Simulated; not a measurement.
# Optical response of a layer of CdF2 (model structure), part 2 of 2

A sheet has no bulk dielectric constant, so the results for CdF2 (model structure) are given per area. The cell was made here by substitution or stacking, whether or not such a phase is known.

DFT, PBE, plane-wave PAW, default files, scalar-relativistic, independent-particle optical response without local fields.

So far: Set-up; Relaxation.

### 3. Ground state and bands

The self-consistent density comes first; it also tells whether there is a gap, which decides the occupations and the need for a Drude term.

This step: DFT, PBE, plane-wave PAW, default files, scalar-relativistic, ground state.

File input.yaml:

```yaml
crystal:
  lattice:
    - [3.4314250001, 0.9148337505, 0.0]
    - [0.919586417, 3.4301214125, 0.0]
    - [0.0, 0.0, 28.1284082774]
  atoms:
    - { symbol: Cd, position: [0.172069967, 0.3375915743, 0.3345768229] }
    - { symbol: F, position: [-0.161272087, 0.0042339623, 0.2991978191] }
    - { symbol: F, position: [0.50537604, 0.6709273734, 0.3699397227] }
  periodic: [true, true, false]
kpoints:
  mp_grid: { grid: [9, 9, 1] }
  band_path:
    path:
      - [0.0, 0.0, 0.0]
      - [0.3335495, -0.3335495, 0.0]
      - [0.6664505, 0.3335495, 0.0]
      - [0.5, 0.5, 0.0]
      - [0.0, 0.0, 0.0]
    npoints: 15
scf:
  occupations: { method: fermi_dirac, width: 0.05 }
  n_extra_bands: 7
hamiltonian:
  xc: pbe
  pseudopotentials: { kind: paw }
output:
  forces: true
  stress: true
  populations: true
  write_bands: true
  write_density: true
  write_potential: true
  elf: true
  volumetric_format: npy
```

Run with:

```console
dft run input.yaml --threads 4 --pin off --max-ram 8192MiB --backend cpu --events-out ev --progress --plain --runs-dir out
```

Numbers of over 12 decimals in the logs are rounded to 6 here.

What it wrote:

```text
[...]
Crystal: 3 atoms, lattice volume = 307.414 Å³
Basis set: ecut = 420 eV, 5945 PW (Γ), exchange–correlation on 48×48×384 points (8 copies of the dense FFT grid, shifted against one another)
Bands: 24, of which v1, the nominal top of the filled ones, is band 17 counted from 1 (16 counted from 0)
Symmetry: 1 space group operations
[...]
k-points: 41 of 81 (time reversal used)
[...]
SCF iter   1: F=—  HF=-9871.955666 eV  |F-HF|=—  |Δ(HF+E_count)|=         —  Δρ=5.09e-4  dr2=3.96e-3  ethr=1.77e-3  ⟨swp⟩=9.1  Hψ=6238  notcnv=0  defer=24
[...]
SCF iter   7: F=-9871.956316 eV  HF=-9871.956316 eV  |F-HF|=4.97e-8  |Δ(HF+E_count)|=   3.34e-9  Δρ=4.83e-6  dr2=5.95e-8  ethr=2.94e-10  ⟨swp⟩=13.4  Hψ=7422  notcnv=0
SCF 1 converged in 7 iterations: F = -9871.956316 eV  dr2 = 5.95e-8
[...]
NSCF: frozen V_eff on 61 k-points
WARN: The output density's exchange-correlation potential varies sharply where the density is thin. Do not read a vacuum level from v_tot or v_xc, or from such a field of the output density. On a cell that repeats whose density bears no net charge and no dipole along the vacuum's axis use v_es (v_loc + v_h of the components); under efield.dipole_correction with no amplitude use v_es + v_field, which holds any externa [...]
SCF converged after 7 iterations
Free energy (F): -9871.956316 eV
[...]
Internal energy: -9871.956316 eV  (E = F + TS)
E sigma→0 (E₀):  -9871.956316 eV
Fermi energy:    -6.784158 eV
[...]
--- Forces (eV/Å), atoms counted from 1 ---
  atom   1  Cd    -0.00048511    -0.00036615    -0.00196613
  atom   2  F     -0.00055928    -0.00039976     0.00184737
  atom   3  F      0.00104455     0.00076609     0.00019320
  max |Σ_I F_I| component: 7.44e-5 eV/Å
--- 2D stress c σ (N/m, compression-positive) ---
        0.010040       0.018242       0.000000
        0.018242       0.010466       0.000000
        0.000000       0.000000       0.000000
  P = ½ c Tr σ = 0.0103 N/m
--- Band table (eV; the first three rows and the last of 41) ---
  k-point 0: bands = [... 13 lower, -9.9434, -9.5958, -8.7953, -8.7925, -4.9228, -1.5258 (-1.5258°), -0.0981 (-0.1170°), 0.1913, ... 3 higher]
  k-point 1: bands = [... 13 lower, -9.9153, -9.5454, -8.9540, -8.8186, -4.5839, -1.2899 (-1.2899°), 0.0850 (0.0681°), 0.3942, ... 3 higher]
  k-point 2: bands = [... 13 lower, -10.0807, -9.4699, -9.2468, -8.8490, -3.7145, -0.6555 (-0.6555°), 0.6244 (0.6131°), 0.9939, ... 3 higher]
  k-point 40: bands = [... 13 lower, -10.5982, -9.8441, -9.0824, -8.8834, -1.3326, 0.7764, 1.7257, 3.1011 (3.1010°), ... 3 higher]
  ° read free of the cell's end (the report's vacuum.weakly_bound_levels)
--- Löwdin populations: 3 sites ---
  site symbol       q [e]
     0     Cd     18.4534
     1      F      7.7010
     2      F      7.7010
  spilling = 0.004249 (of n_electrons = 34.000000)
```

Elapsed: 14 s, on 4 threads of Intel Xeon Platinum 8259CL at 2.50GHz (Skylake/Cascade Lake), shared host; peak memory 0.96 GiB.

The column dr2 measures how far the density is from self-consistency, as an energy; F and HF (Harris–Foulkes) agree once it is small.

Read-outs, printed or worked out from the files:

| Property | Result |
| --- | --- |
| free energy | -9871.9563 eV |
| Fermi energy | -6.784 eV |
| gap by band count | 3.870 eV |
| electrons | 34 |
| symmetry operations | 1 |
| gap on the k-mesh | 3.870 eV |
| gap on the path | 3.870 eV |
| least direct gap on the path | 3.870 eV |

There is a gap, 3.87 eV on the path, so no carriers' term is needed.

Electronic bands along the path, in eV, zero at the Fermi level; v1 is the highest filled band, c1 the lowest empty one:

```tsv
point	v4	v3	v2	v1	c1	c2	c3	c4
Γ	-3.16	-2.81	-2.01	-2.01	1.86	5.26	6.69	6.97
0.53 of the way	-3.43	-2.81	-2.43	-2.17	3.94	6.83	8.03	8.50
X	-3.74	-3.46	-2.27	-2.27	5.79	8.88	9.08	9.09
0.47 of the way	-3.88	-3.01	-2.30	-2.02	5.37	7.32	8.44	9.78
A1	-3.74	-3.46	-2.27	-2.27	5.79	8.88	9.08	9.09
0.47 of the way	-3.77	-3.15	-2.29	-2.18	5.57	7.91	8.63	10.01
Y	-3.88	-3.01	-2.30	-2.02	5.37	7.31	8.44	9.78
0.47 of the way	-3.46	-2.74	-2.47	-2.07	3.50	6.46	7.71	8.13
Γ	-3.16	-2.81	-2.01	-2.01	1.86	5.26	6.69	6.97
```

ELF in the ca plane at fractional y = 0.004, with atoms of F within 0.2 Å of it. It is the smooth field of the valence electrons, not physical close to the nuclei.

Ten even steps from '0' (0.00) to '9' (0.80), each cell a mean:
```
00000000000000001369989720000000000000000000
00000000000000001379869830000000000000000000
00000000000000000258999510000000000000000000
00000000000000000125663100010000000000000000
00000000000000000000111111122100000000000000
00000000000000000000001211233100000000000000
00000000000000000000001111232100000000000000
00000000000000000013431100111000000000000000
00000000000000000147997300000000000000000000
```
Atoms in or near the plane, at fractional coordinates: F at (0.30, 0.84).

Electrostatic potential energy in the ca plane at fractional y = 0.004, with atoms of F within 0.2 Å of it. With pseudopotentials it is smooth inside the atoms' cores, unlike the true potential.

Ten even steps from '0' (-14 eV) to '9' (0 eV), each cell a mean:
```
99999999999999999993000688889999999999999999
99999999999999999992000588889999999999999999
99999999999999999997001777889999999999999999
99999999999999999999876666789999999999999999
99999999999999999999864334689999999999999999
99999999999999999998763003579999999999999999
99999999999999999998863114689999999999999999
99999999999999999999876446789999999999999999
99999999999999999998424677889999999999999999
```
Atoms in or near the plane, at fractional coordinates: F at (0.30, 0.84).

### 4. Spectrum

The spectrum is a sum over vertical transitions between filled and empty bands at the fixed density, so many empty bands are needed.

This step: DFT, PBE, plane-wave PAW, default files, scalar-relativistic, independent-particle optical response without local fields.

input.yaml, the sections that differ from step 3:

```yaml
kpoints:
  mp_grid: { grid: [9, 9, 1] }
scf:
  occupations: { method: fixed }
output:
  optics:
    e_range: [0, 15]
    de: 0.05
    sigma: 0.1
    nscf_kmesh: { grid: [16, 16, 1] }
    bands: { spectra_wanted_up_to: 15 }
# crystal, hamiltonian: as in step 3
```

What it wrote:

```text
[...]
Crystal: 3 atoms, lattice volume = 307.414 Å³
Basis set: ecut = 420 eV, 5945 PW (Γ)
Bands: 21, of which v1, the nominal top of the filled ones, is band 17 counted from 1 (16 counted from 0)
Symmetry: 1 space group operations
[...]
k-points: 41 of 81 (time reversal used)
[...]
SCF iter   1: F=—  HF=-9871.955748 eV  |F-HF|=—  |Δ(HF+E_count)|=         —  Δρ=5.37e-4  dr2=4.22e-3  ethr=1.77e-3  ⟨swp⟩=6.4  Hψ=4211  notcnv=0  defer=69
[...]
SCF iter  11: F=-9871.956471 eV  HF=-9871.956471 eV  |F-HF|=3.64e-12  |Δ(HF+E_count)|=  1.09e-11  Δρ=2.07e-8  dr2=8.94e-13  ethr=1.00e-12  ⟨swp⟩=15.7  Hψ=4587  notcnv=0
SCF 1 converged in 11 iterations: F = -9871.956471 eV  dr2 = 8.94e-13
[...]
output.optics: what the bands over the 51 summed would add to eps1, eps2 and the energy-loss function is held between a lower and an upper bound (9 Lanczos steps). eps1, eps2 and their loss function (loss_summed_bands) are given on every row as the summed bands alone make them. Along an axis, on a row where the two bounds hold the loss function to about 1 % of the greater of itself and 0.5 % of |1/eps|, its cell (loss_completed) is given, with the completed eps1 and eps2 that it is formed of (a cell that is left empty reads nan in the table and null in the record). The two bounds hold it so along every axis on all 301 rows up to 15.000 eV. [rest of the remark cut]
SCF converged after 11 iterations
Free energy (F): -9871.956471 eV
[...]
Internal energy: -9871.956471 eV  (E = F + TS)
E sigma→0 (E₀):  -9871.956471 eV
Fermi energy:    -8.792397 eV
[...]
--- Band table (eV; the first three rows and the last of 41) ---
  k-point 0: bands = [... 13 lower, -9.9433, -9.5958, -8.7952, -8.7924, -4.9227, -1.5249 (-1.5249°), -0.1127, 0.1535]
  k-point 1: bands = [... 13 lower, -9.9152, -9.5454, -8.9539, -8.8186, -4.5838, -1.2889 (-1.2889°), 0.0712, 0.3559]
  k-point 2: bands = [... 13 lower, -10.0807, -9.4699, -9.2467, -8.8489, -3.7144, -0.6545 (-0.6545°), 0.6134, 0.9546]
  k-point 40: bands = [... 13 lower, -10.5981, -9.8441, -9.0824, -8.8833, -1.3325, 0.7767, 1.7263, 3.1016]
  ° read free of the cell's end (the report's vacuum.weakly_bound_levels)
```

It took 1.9 min on 4 threads; peak memory 3.1 GiB.

Read-outs, printed or worked out from the files:

```
static polarisability along x                         : 0.6198 Å
onset (0.5 % absorbance, or the direct gap if higher) : 4.903 eV
strongest absorbance peak                             : 9.497 eV
peak absorbance                                       : 7.917 %
least direct gap on the mesh                          : 3.870 eV
bands summed                                          : 51
spectra valid up to                                   : 19.81 eV
program's estimate of the k-sum error in Im epsilon   : 0.09 %
electrons in the f-sum                                : 6.862
```

The absorbance of the free sheet, E ∥ x or y by photon energy; read off at these points:

```tsv
photon energy (eV)	absorbance of the free sheet, E ∥ x or y (%)
3.750	4.8e-4
4.000	0.0490
4.250	0.135
4.500	0.216
4.750	0.294
5.000	1.51
5.150	2.90
5.250	2.74
5.500	2.46
5.750	2.33
6.000	2.22
6.250	2.12
6.500	2.03
6.750	1.94
7.000	1.86
7.250	2.23
7.500	2.76
7.750	2.68
8.000	2.59
8.250	2.57
8.500	2.78
8.750	3.06
9.000	3.85
9.250	6.00
9.500	7.92
9.750	3.66
10.000	2.46
10.250	2.38
10.500	2.22
10.750	2.27
11.000	2.03
11.250	2.45
11.500	3.06
11.750	2.88
12.000	3.96
12.250	5.12
12.500	3.53
12.750	3.08
13.000	4.09
13.250	2.84
13.500	3.60
13.700	4.60
13.750	4.58
14.000	3.53
14.250	3.12
14.500	4.17
14.750	5.66
15.000	7.64
```

The Im polarisability per area, E ∥ x or y has structure finer than the step of the table below, so its rows give means over 0.5 eV, whole bins alone (the curve runs from 0 to 15 eV). Peaks (eV: height): 5.15: 0.910, 9.50: 1.42, 12.25: 0.693, 13.70: 0.553.

The Im polarisability per area, E ∥ x or y by photon energy; means over each step:

```tsv
photon energy (eV)	Im polarisability per area, E ∥ x or y (Å)
3.5	1.3e-5
4.0	0.0209
4.5	0.0749
5.0	0.498
5.5	0.728
6.0	0.596
6.5	0.501
7.0	0.437
7.5	0.579
8.0	0.522
8.5	0.531
9.0	0.753
9.5	1.13
10.0	0.426
10.5	0.352
11.0	0.305
11.5	0.417
12.0	0.530
12.5	0.514
13.0	0.434
13.5	0.429
14.0	0.423
14.5	0.489
```

The Re polarisability per area, E ∥ x or y by photon energy:

```tsv
photon energy (eV)	Re polarisability per area, E ∥ x or y (Å)
0.0	0.620
0.5	0.622
1.0	0.628
1.5	0.638
2.0	0.655
2.5	0.678
3.0	0.712
3.5	0.766
4.0	0.867
4.5	0.984
5.0	1.54
5.5	0.710
6.0	0.563
6.5	0.519
7.0	0.559
7.5	0.542
8.0	0.480
8.5	0.555
9.0	0.711
9.5	0.0739
10.0	-0.0964
10.5	0.110
11.0	0.219
11.5	0.314
12.0	0.348
12.5	0.103
13.0	0.148
13.5	0.313
14.0	0.102
14.5	0.327
15.0	0.0844
```

### 5. Static response with local fields

A static field by perturbation theory: the induced potential is included, and the Born charges come with it.

This step: DFT, PBE, plane-wave PAW, default files, scalar-relativistic, static field response by perturbation theory with local fields.

input.yaml: that of step 4 with these lines changed.

```diff
@@ -17,8 +17,2 @@
   pseudopotentials: { kind: paw }
-output:
-  optics:
-    e_range: [0, 15]
-    de: 0.05
-    sigma: 0.1
-    nscf_kmesh: { grid: [16, 16, 1] }
-    bands: { spectra_wanted_up_to: 15 }
+dielectric: {}
```

What it wrote:

```text
[...]
Crystal: 3 atoms, lattice volume = 307.414 Å³
Basis set: ecut = 420 eV, 5945 PW (Γ), exchange–correlation on 48×48×384 points (8 copies of the dense FFT grid, shifted against one another)
Bands: 21, of which v1, the nominal top of the filled ones, is band 17 counted from 1 (16 counted from 0)
Symmetry: 1 space group operations
k-points: 41 of 81 (time reversal used)
[...]
SCF iter   1: F=—  HF=-9871.955648 eV  |F-HF|=—  |Δ(HF+E_count)|=         —  Δρ=5.37e-4  dr2=4.22e-3  ethr=1.77e-3  ⟨swp⟩=6.4  Hψ=4210  notcnv=0  defer=70
[...]
SCF iter  10: F=-9871.956316 eV  HF=-9871.956316 eV  |F-HF|=4.73e-11  |Δ(HF+E_count)|=  7.28e-12  Δρ=1.20e-7  dr2=2.65e-11  ethr=1.00e-12  ⟨swp⟩=2.8  Hψ=2067  notcnv=0
SCF 1 converged in 10 iterations: F = -9871.956316 eV  dr2 = 2.65e-11
[...]
DFPT response loops at Γ: preconditioner auto → none (the input reference at scf.mixing.eps_inf says where Resta's filter doesn't serve); β = 0.50; Broyden in place of MSR1
SCF converged after 10 iterations
Free energy (F): -9871.956316 eV
[...]
Internal energy: -9871.956316 eV  (E = F + TS)
E sigma→0 (E₀):  -9871.956316 eV
Fermi energy:    -8.792451 eV
[...]
--- Band table (eV; the first three rows and the last of 41) ---
  k-point 0: bands = [... 13 lower, -9.9434, -9.5958, -8.7953, -8.7925, -4.9228, -1.5258 (-1.5258°), -0.0965, 0.1933]
  k-point 1: bands = [... 13 lower, -9.9153, -9.5454, -8.9540, -8.8186, -4.5839, -1.2899 (-1.2898°), 0.0866, 0.3963]
  k-point 2: bands = [... 13 lower, -10.0807, -9.4700, -9.2468, -8.8489, -3.7145, -0.6555 (-0.6555°), 0.6258, 0.9959]
  k-point 40: bands = [... 13 lower, -10.5982, -9.8441, -9.0824, -8.8834, -1.3326, 0.7765, 1.7257, 3.1012]
  ° read free of the cell's end (the report's vacuum.weakly_bound_levels)
--- Dielectric response (ions clamped): 3 representative field directions + reference, on 41 of 81 k-points (Σ response iterations 24) ---
  k mesh reduced under 1 symmetry operation, with k and −k counted as one. Each operation leaves every solved perturbation unchanged. A smaller set is not used because the run's symmetry group and k mesh have no further operation
  ε∞ (high-frequency dielectric tensor):
        1.264382    -0.000027     0.000022
       -0.000027     1.264388     0.000021
        0.000022     0.000021     1.083292
  α∞ (the layer's polarisability for a field applied outside it; Å, Gaussian; ε∞ is over the cell's 28.128 Å):
        0.591790    -0.000061     0.000049
       -0.000061     0.591802     0.000048
        0.000049     0.000047     0.186440
  Born effective charges Z* (e; rows j = field, columns β = displacement):
    site 0:
         2.56797   -0.00026    0.00028
        -0.00026    2.56803    0.00026
         0.00026    0.00025    0.74621
    site 1:
        -1.28396    0.00016   -0.00013
         0.00016   -1.28398   -0.00012
        -0.00012   -0.00012   -0.37311
    site 2:
        -1.28401    0.00010   -0.00015
         0.00010   -1.28405   -0.00014
        -0.00013   -0.00013   -0.37310
  Z* charge neutrality: 1.614e-5 e pre-enforcement
  k-mesh period / interband length: 32.0 Å / 1.03 Å = 31.02 at k = (0.0000, 0.0000, 0.0000), direct gap 3.870 eV — 14 or more, which is no proof of convergence; an axis of the mesh has one division: compare the results on two meshes, or along an axis of vacuum in a longer cell
```

Elapsed: 51 s, on 4 threads; peak memory 1.4 GiB.

This step gave:

- static polarisability along x: 0.5918 Å

Polarisability per area with local fields (Å):

```
 0.5918 -0.0001  0.0000
-0.0001  0.5918  0.0000
 0.0000  0.0000  0.1864
```

Diagonal elements. Born, by row:

```tsv
atom	Z*xx (e)	Z*yy (e)	Z*zz (e)
Cd1	2.568	2.568	0.746
F2	-1.284	-1.284	-0.373
F3	-1.284	-1.284	-0.373
```

The principal values of the polarisability per area with local fields are 0.1864, 0.5917 and 0.5919 Å.

### 6. Summary of results

| Property | Result |
| --- | --- |
| gap on the path | 3.87 eV |
| least direct gap on the path | 3.87 eV |
| static polarisability along x | 0.620 Å |
| onset (0.5 % absorbance, or the direct gap if higher) | 4.90 eV |
| strongest absorbance peak | 9.50 eV |
| peak absorbance | 7.92 % |
| static polarisability along x (static response with local fields) | 0.592 Å |

At this level (PBE, independent particles) the CdF2 sheet has a static in-plane polarisability of 0.62 Å (0.59 Å with local fields) and absorbs 0.0 % of green light at normal incidence. The gap on the path is direct, 3.87 eV. The absorbance passes 0.5 % only at 4.90 eV, 1.03 eV above the least direct gap: the lowest transitions are weak or forbidden for this polarisation, or few states take part. In the base run the highest peak of the absorbance is 7.9 % of normally incident light, at 9.50 eV (E ∥ x, up to 15 eV). With local fields and the functional's kernel the static response is 0.592 against 0.620 for independent particles (-5 %). In the base spectrum excitons and phonon-assisted transitions are missing, and so are local fields; PBE gaps are as a rule too small, which pulls the onset down and the polarisability up. In the base run ε includes the program's bounded estimate of what the bands above those summed add. In the base run the cell is 28.1 Å high, and the in-plane polarisability is (ε − 1) times that height over 4π; a run in another cell uses its own height.

[Logs are printed without paths, hosts, clocks, repeated set-up lines and the standing remarks that a program may print on its own settings, such as how far it seeks lower states.]

[Hosts, paths, dates, database ids (printed as entryN), source tags and the programs' standing remarks are cut or masked in the printed files.]
